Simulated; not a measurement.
# SiC (F-43m): Br_C, q = −1, part 2 of 2

Wanted: the geometry of Br_C at charge −1 in SiC (F-43m), and the states that it brings. We take a cell of 54 host atoms with 1 C taken out and 1 Br put in.

Plane-wave PAW DFT, r2SCAN; relaxation and single points of a defect supercell at fixed charge in a uniform background.

So far. Step 2 (Geometry, r2SCAN): Among the atoms that came to bonding distance: Si33–Si3 2.50 Å (from 3.08); Si33–Si19 2.50 Å (from 3.08); Si33–Si21 2.55 Å (from 3.08).

## Step 3: Levels and charges at this geometry

Level of this step: plane-wave PAW DFT, r2SCAN; single point of a charged defect supercell on the structure relaxed with r2SCAN; PAW set soft_1.

This run also reports how far each state near the gap is spread.

qm1.point/input.yaml reads:

```yaml
crystal:
  checkpoint: "../qm1.relax.run"
  host: checkpoint
total_charge: -1
basis:
  ecutwfc: 500
  xc_grid: 2
hamiltonian:
  xc: r2scan
  pseudopotentials: { kind: paw, paw: { folder: soft_1 } }
kpoints:
  mp_grid: { grid: [2, 2, 2], shift: [0.5, 0.5, 0.5] }
scf:
  occupations: { method: fixed }
  max_iter: 60
output:
  forces: true
  eigenvalues: true
  charged_corrections:
    epsilon: 7.06
    static_epsilon: 10.43
    defect_position: [0.416667, 0.416667, 0.416667]
  eigenstates: { localisation: true }
  populations: true
  band_densities: [{ bands: [v1, v1] }, { bands: [c1, c1] }]
  write_density: true
  write_potential: true
  volumetric_format: npy
checkpoint:
  read: "../qm1.relax.run"
  write: "../qm1.point.run"
  compress: false
  write_wavefunctions: false
  write_every: 100000
```

On the command line:

```console
$ dft run input.yaml --threads 4 --pin off --max-ram 7536MiB --backend cpu --events-out ev --progress --plain --runs-dir out
```

Numbers of over 12 decimals in the logs are rounded to 6 here.

The log of the run:

```text
[...]
crystal.checkpoint: the structure is that of <dir>, a `relax` run, at its step 13: its result, under r2scan at a charge of -1 e; 54 atoms read, 0 with a starting moment; crystal.structure_sha256 for this input is
[...]
Crystal: 54 atoms, lattice volume = 558.142 Å³
Basis set: ecut = 500 eV, 14163 PW (Γ), exchange–correlation on 144×144×144 points (8 copies of the dense FFT grid, shifted against one another)
Bands: 164, of which v1, the nominal top of the filled ones, is band 110 counted from 1 (109 counted from 0)
Symmetry: 1 space group operations
[...]
k-points: 4 of 8 (time reversal used)
[...]
SCF iter   1: F=—  HF=-26587.500257 eV  |F-HF|=—  |Δ(HF+E_count)|=         —  Δρ=1.99e-6  dr2=1.92e-8  dr2_τ=7.18e-10  ethr=2.76e-11  ⟨swp⟩=3.0  Hψ=1532  notcnv=0
[...]
SCF iter   2: F=-26587.500257 eV  HF=-26587.500257 eV  |F-HF|=4.65e-9  |Δ(HF+E_count)|=   7.65e-9  Δρ=1.27e-6  dr2=7.46e-9  dr2_τ=1.22e-10  ethr=8.74e-12  ⟨swp⟩=8.0  Hψ=3454  notcnv=0
SCF 1 converged in 2 iterations: F = -26587.500257 eV  dr2 = 7.46e-9
[...]
SCF converged after 2 iterations
Free energy (F): -26587.500257 eV
[...]
Internal energy: -26587.500257 eV  (E = F + TS)
E sigma→0 (E₀):  -26587.500257 eV
Fermi energy:    11.923248 eV
[...]
--- Forces (eV/Å), atoms counted from 1 ---
  atom   1  Si     0.00479313    -0.00022376     0.00149001
  atom   2  C      0.00319593    -0.00804327     0.00040279
  [... 9 atoms left out ...]
  atom  12  C     -0.00439539    -0.00108968     0.00434284
  [... 9 atoms left out ...]
  atom  22  C     -0.00252569     0.00041156    -0.00127121
  [... 3 atoms left out ...]
  atom  26  C      0.00078040     0.00371648    -0.00059115
  atom  27  Si     0.00417820    -0.00034865     0.00393844
  atom  28  Br    -0.00194623     0.00258461    -0.00441000
  atom  29  Si     0.00163676     0.00329465    -0.00175326
  [... 2 atoms left out ...]
  atom  32  C     -0.00569944    -0.00028052     0.00256037
  atom  33  Si     0.00788091     0.00339307     0.00532042
  [... 10 atoms left out ...]
  atom  44  C      0.00320968    -0.00055413    -0.00369271
  atom  45  Si     0.00526962    -0.00330180    -0.00573153
  [... 9 atoms left out ...]
  max |Σ_I F_I| component: 2.52e-3 eV/Å
--- Charged-cell corrections in eV (Makov–Payne, q = -1.000 e, ε = 7.060 of the electrons, 10.430 with the ions) ---
[...]
E_corr1          = +0.357746  (monopole, q²α_M/2εL)
  F Makov-Payne    = n/a  (the rows are of the electrons' constant alone; dft place-levels tells what screens the charge)
[...]
--- Band table (eV) ---
[...]
[... further k-points left out ...]
--- Löwdin populations: 54 sites ---
  site symbol       q [e]
     0     Si      2.9661
     1      C      4.9909
  [... 9 atoms left out ...]
    11      C      4.9901
  [... 9 atoms left out ...]
    21      C      5.0061
  [... 3 atoms left out ...]
    25      C      5.0060
    26     Si      3.2451
    27     Br      6.7598
    28     Si      3.0120
  [... 2 atoms left out ...]
    31      C      5.0026
    32     Si      3.2226
  [... 10 atoms left out ...]
    43      C      4.9901
    44     Si      3.0120
  [... 9 atoms left out ...]
  spilling = 0.012119 (of n_electrons = 220.000000)
--- Band densities, each state counted as filled ---
  window                                       electrons  max residual (eV)  cut levels
  bands: [v1, v1]                               2.000000             1.3e-9           0
  bands: [c1, c1]                               2.000000             2.9e-5           0
```

It took 13 s on 4 threads of Intel Xeon Platinum 8375C at 2.90GHz (Ice Lake), shared host; peak memory 2.5 GiB.

States next to the filling edge at the first k-point, on the run's own zero (eigenstates.tsv). The participation number counts the atoms that a state is spread over, of 54; bands count from 0.

```csv
spin,band,energy (eV),occupation,participation,largest share on,share
both,104,8.995,2.00,32.6,C24,0.06
both,105,9.030,2.00,30.9,C34,0.08
both,106,9.445,2.00,37.9,C34,0.05
both,107,9.447,2.00,38.6,C34,0.04
both,108,11.041,2.00,24.2,Si27,0.11
both,109,11.543,2.00,22.9,Si33,0.12
both,110,12.315,0.00,39.9,Si45,0.06
both,111,12.414,0.00,30.9,Si29,0.09
both,112,12.952,0.00,45.1,Si13,0.04
both,113,13.084,0.00,41.9,Br28,0.05
both,114,13.158,0.00,46.9,Si1,0.04
```

Under r2SCAN at the first k-point of a 2×2×2 shifted mesh, the highest filled state is spread over 23 of 54 atoms, and the lowest empty one, 0.77 eV above it, is spread over 40 of 54 atoms.

Valence electrons by atom (Löwdin), nearest atoms first, with the excess over far atoms of the same element, which can also hold differences between inequivalent host sites (the log counts sites from 0):

```csv
atom,distance from the centre (Å),electrons,excess
Br28,0.06,6.760,-
Si45,2.24,3.012,0.038
Si29,2.25,3.012,0.038
Si33,2.56,3.223,0.249
Si27,2.58,3.245,0.271
C44,3.09,4.990,0.000
C12,3.10,4.990,0.000
C26,3.11,5.006,0.015
```

Smooth density of the highest filled band in the ac plane at fractional y = 0.417, through the centre, with atoms of C and Br within 0.45 Å of it.

Ten steps, logarithmic in the rise over the least value, from '0' (0.02 × 1e-2 Å⁻³) to '9' (4.08 × 1e-2 Å⁻³), each cell a mean:
```
66522455667644566421222235
45420233344421344310111113
33321112332110122210001111
34321112466410011221000112
45532102478631001233100013
45432100246631000133210012
23332222224542111112331011
32232233333443222111321233
54212234443333333210111345
76421223344333333210001256
77531122344433333310000136
67631123345653333321100014
57740013444665333453430134
78864322451466433455763246
89987553355245444334775247
78886665434544344422565346
65433456642343334431243345
53245435653122223331012245
64246653565201122321011135
66535663576301112222111013
47863553588423221233322112
66885222699766542234543345
78777534689887764234553356
77645656678756776423443356
```
Columns run along a (9.2 Å), rows up along c (9.2 Å). Atoms in or near the plane, at fractional coordinates: C at (0.08, 0.08), C at (0.08, 0.42), C at (0.08, 0.75), C at (0.42, 0.08), Br at (0.41, 0.41), C at (0.42, 0.76), C at (0.75, 0.08), C at (0.75, 0.42), C at (0.75, 0.75).

Smooth density of the lowest empty band in the ac plane at fractional y = 0.417, through the centre, with atoms of C and Br within 0.45 Å of it.

Ten steps, logarithmic in the rise over the least value, from '_' (0.02 × 1e-2 Å⁻³) to '@' (2.84 × 1e-2 Å⁻³), each cell a mean:
```
============**%%%%**--==++==--==######++==++****++==
++==++++++----**####++....::::..==****++==::--::::++
##**==++++++----++****--__..::..::======--::::__::++
%%%%##--++**++--==****--....::----====--..::::::--**
%%@@@@##--++++====****++--------==++**++..__::----++
**%%@@%%**--======**##****++++==--==****==::--======
++****####++======++######******++::==****++==++****
**++==--++++++++++++**++++****##**++::==**++====**##
##**++--..--==++******++==--==**##**++--====--::++##
****++==--..::--++++++==--::..--**##**++==----..::++
==++++++==------======--::..____==******==--::::::--
++==--======++******++==::......--++****==::::::--==
##**========++**####**++==::::--==++**##++::....::++
##%%**++======++****__==**==--++++++**##**======::==
++%%%%**++======++++--==**++==++******####********==
++++****++==========++**##**==++****++++++++**######
##**====--::--======++****++--==****++--==----++##%%
%%##++--::..__::--====++++++::::++**++==++++==--++##
####**==--::....--==========--..--++++==++****==--++
**##**--::--::::==++==========::..++****==++****====
++##**==::------++****++========::--**%%%%====++++==
==****++++++++==++##%%**====++++++==++%%@@%%++==++++
--==**########**++**%%%%**==++**********@@@@%%++====
::--==++**##%%%%**++**####++==**####**++**%%%%##++--
```
Columns run along a (9.2 Å), rows up along c (9.2 Å). Atoms in or near the plane, at fractional coordinates: C at (0.08, 0.08), C at (0.08, 0.42), C at (0.08, 0.75), C at (0.42, 0.08), Br at (0.41, 0.41), C at (0.42, 0.76), C at (0.75, 0.08), C at (0.75, 0.42), C at (0.75, 0.75).

Electrostatic potential energy in the ac plane at fractional y = 0.417, through the centre, with atoms of C and Br within 0.45 Å of it. With pseudopotentials it is smooth inside the atoms' cores, unlike the true potential.

Ten even steps from '0' (-48 eV) to '9' (13 eV), each cell a mean:
```
57999975468999864468999854
57899997668999986568999975
78999999888999998888999998
87899999977999999878999999
52379999842489999732699999
61037888850048999730169999
84126876773137877862148877
78667875678668865677678755
57999987679999864468999854
57999998889999986568999975
78999999888999998888999998
77899998645799999878999999
52379998510269999842599999
61038999500027999830169999
84127999830005888862048888
78768889974125887777568865
57899877898767887567899864
56899877899999998667899986
78899988899999999878899998
88899999888999999878999999
63489999853589999733699999
61038989850048999720169999
74026877773027877861048877
78657864577557855687568755
```
Columns run along a (9.2 Å; values clipped at the 3rd and 97th percentile), rows up along c (9.2 Å). Atoms in or near the plane, at fractional coordinates: C at (0.08, 0.08), C at (0.08, 0.42), C at (0.08, 0.75), C at (0.42, 0.08), Br at (0.41, 0.41), C at (0.42, 0.76), C at (0.75, 0.08), C at (0.75, 0.42), C at (0.75, 0.75).

From the caveats of place-levels on the r2SCAN run of this state at a 2×2×2 shifted mesh, each cut to its opening words:

- charge −1: it parts from the run at its places by a charge that spreads by about 2.2 Å along one vector (1.3 Å or more is wide), by its potential at epsilon 7.06, taken [...]
- charge −1: a band-filling correction moves a carrier to the host's band edge, which changes its energy by -0.684 eV

## Step 4: What came out

```
charge                                                                 : −1
total moment                                                           : none, the run has no spin polarisation
energy gained in the first finished relaxation of this state as set up : 12.48 eV, from the randomly displaced start
largest displacement from the ideal sites                              : 0.70 Å
neighbours of Br28                                                     : Si 2.28, Si 2.28, Si 2.52, Si 2.55, C 3.06, C 3.06, C 3.07, C 3.07, C 3.09, C 3.10, C 3.12, C 3.12 Å
move of Br28 off its site                                              : 0.06 Å
highest filled state at the first k-point                              : spread over 23 of 54 atoms
lowest empty state at the first k-point                                : 0.77 eV above it, spread over 40 of 54 atoms
```

**Reading.** At charge −1 the cell relaxes by 12.48 eV from its start (a figure that depends in part on that start) in its first finished relaxation; after the last one (r2SCAN) atoms stand up to 0.70 Å from the ideal sites; at the first k-point the highest filled state is spread over 23 of 54 atoms and the lowest empty one lies 0.77 eV above it. place-levels (r2SCAN) holds charge −1 at 0 μB (lowest) and 2 μB (0.12 eV over the lowest), and puts (0/−1) at 1.94 eV (with band filling) (no change of the lowest state) above the valence top, with a gap of 1.71 eV. The energy fell by 12.475 eV from the randomly displaced start; against the sites as typed, Si27 ends farthest off, by 0.70 Å, once the mean shift is taken out. Against a neutral run at the same places, place-levels reads the difference in charge as wide (2.20 Å where it is widest against the cell, wide from 1.31 Å); the carrier so read can be that of either run. Under r2SCAN at a 2×2×2 shifted mesh, the place-levels run that reads this state adds a band-filling term of -0.68 eV, which it does where it finds carriers beyond a band edge of the host. Keep in mind: r2SCAN makes the gap too small and tends to spread out bound carriers.

[Logs are printed without paths, hosts, clocks, repeated set-up lines and the standing remarks that a program may print on its own settings, such as how far it seeks lower states.]

[Hosts, paths, dates, database ids (printed as entryN), source tags and the programs' standing remarks are cut or masked in the printed files.]

[A defect's name tells the site on which it was built; relaxed atoms can leave that site.]

[For some hosts the program warned that the k-mesh of the response run may be too coarse for force constants and the static dielectric constant; such warnings are not shown here.]
